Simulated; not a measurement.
# Calculated records

```cif
data_kbr
_symmetry_space_group_name_H-M 'Pm-3m'
_symmetry_Int_Tables_number 221
_cell_length_a 3.8284
_cell_length_b 3.8284
_cell_length_c 3.8284
_cell_angle_alpha 90.000
_cell_angle_beta 90.000
_cell_angle_gamma 90.000
_cell_volume 56.11
loop_
_atom_site_label
_atom_site_type_symbol
_atom_site_symmetry_multiplicity
_atom_site_Wyckoff_symbol
_atom_site_fract_x
_atom_site_fract_y
_atom_site_fract_z
_atom_site_occupancy
K1 K 1 a 0.00000 0.00000 0.00000 1
Br1 Br 1 b 0.50000 0.50000 0.50000 1
_calc_subject 'KBr (Pm-3m): phonons and vibrational spectra'
_calc_method 'DFT LDA, scalar-relativistic, plane waves, PAW; PAW set soft_1'
_calc_program 'unnamed code'
_calc_settings_of_one_run 'cutoff 420 eV, 8×8×8 k-mesh, 4×4×4 q-mesh, fixed occupations, PAW set soft 1'
_calc_cost '6 runs, 97 s in all on 4 threads of Arm Neoverse V2, shared host (the runs of this entry)'
_calc_notes 'The PAW files were made for PBE and serve the other functionals too. With the macroscopic field of the longitudinal modes the top of the zone-centre spectrum lies at 163 cm⁻¹, against 106 cm⁻¹ without it. These are harmonic frequencies at zero temperature: anharmonic shifts, linewidths and thermal expansion are left out.'
_calc_space_group_after_relaxation_within_0p01_a 'Pm-3m'
_calc_volume_per_atom '28.1 Å³'
_calc_gap_on_the_k_mesh '4.03 eV'
_calc_highest_optical_mode_at_the_zone_centre_no_lo_to_term '106 cm⁻¹'
_calc_top_of_the_zone_centre_spectrum_with_the_field '163 cm⁻¹'
_calc_lowest_optical_zone_centre_mode '106 cm⁻¹'
_calc_mean_high_frequency_dielectric_constant '3.13'
_calc_mean_static_dielectric_constant '7.35'
_calc_largest_born_charge_third_of_the_trace '1.19 e'
_calc_lowest_mode_on_the_q_mesh_acoustic_modes_at_gamma_apart '34.1 cm⁻¹'
_calc_highest_frequency_on_the_path_or_at_a_solved_wavevector '163 cm⁻¹'
_calc_zero_point_energy_per_atom '17.4 meV'
_calc_heat_capacity_at_300_k '24.5 J/(mol atoms K)'
_calc_vibrational_entropy_at_300_k '46.5 J/(mol atoms K)'
_calc_debye_temperature_second_moment '182 K'
_calc_imaginary_modes_on_the_4x4x4_q_mesh 'none'
```

[Logs are printed without paths, hosts, clocks, repeated set-up lines and the standing remarks that a program may print on its own settings, such as how far it seeks lower states.]

[Hosts, paths, dates, database ids (printed as entryN), source tags and the programs' standing remarks are cut or masked in the printed files.]
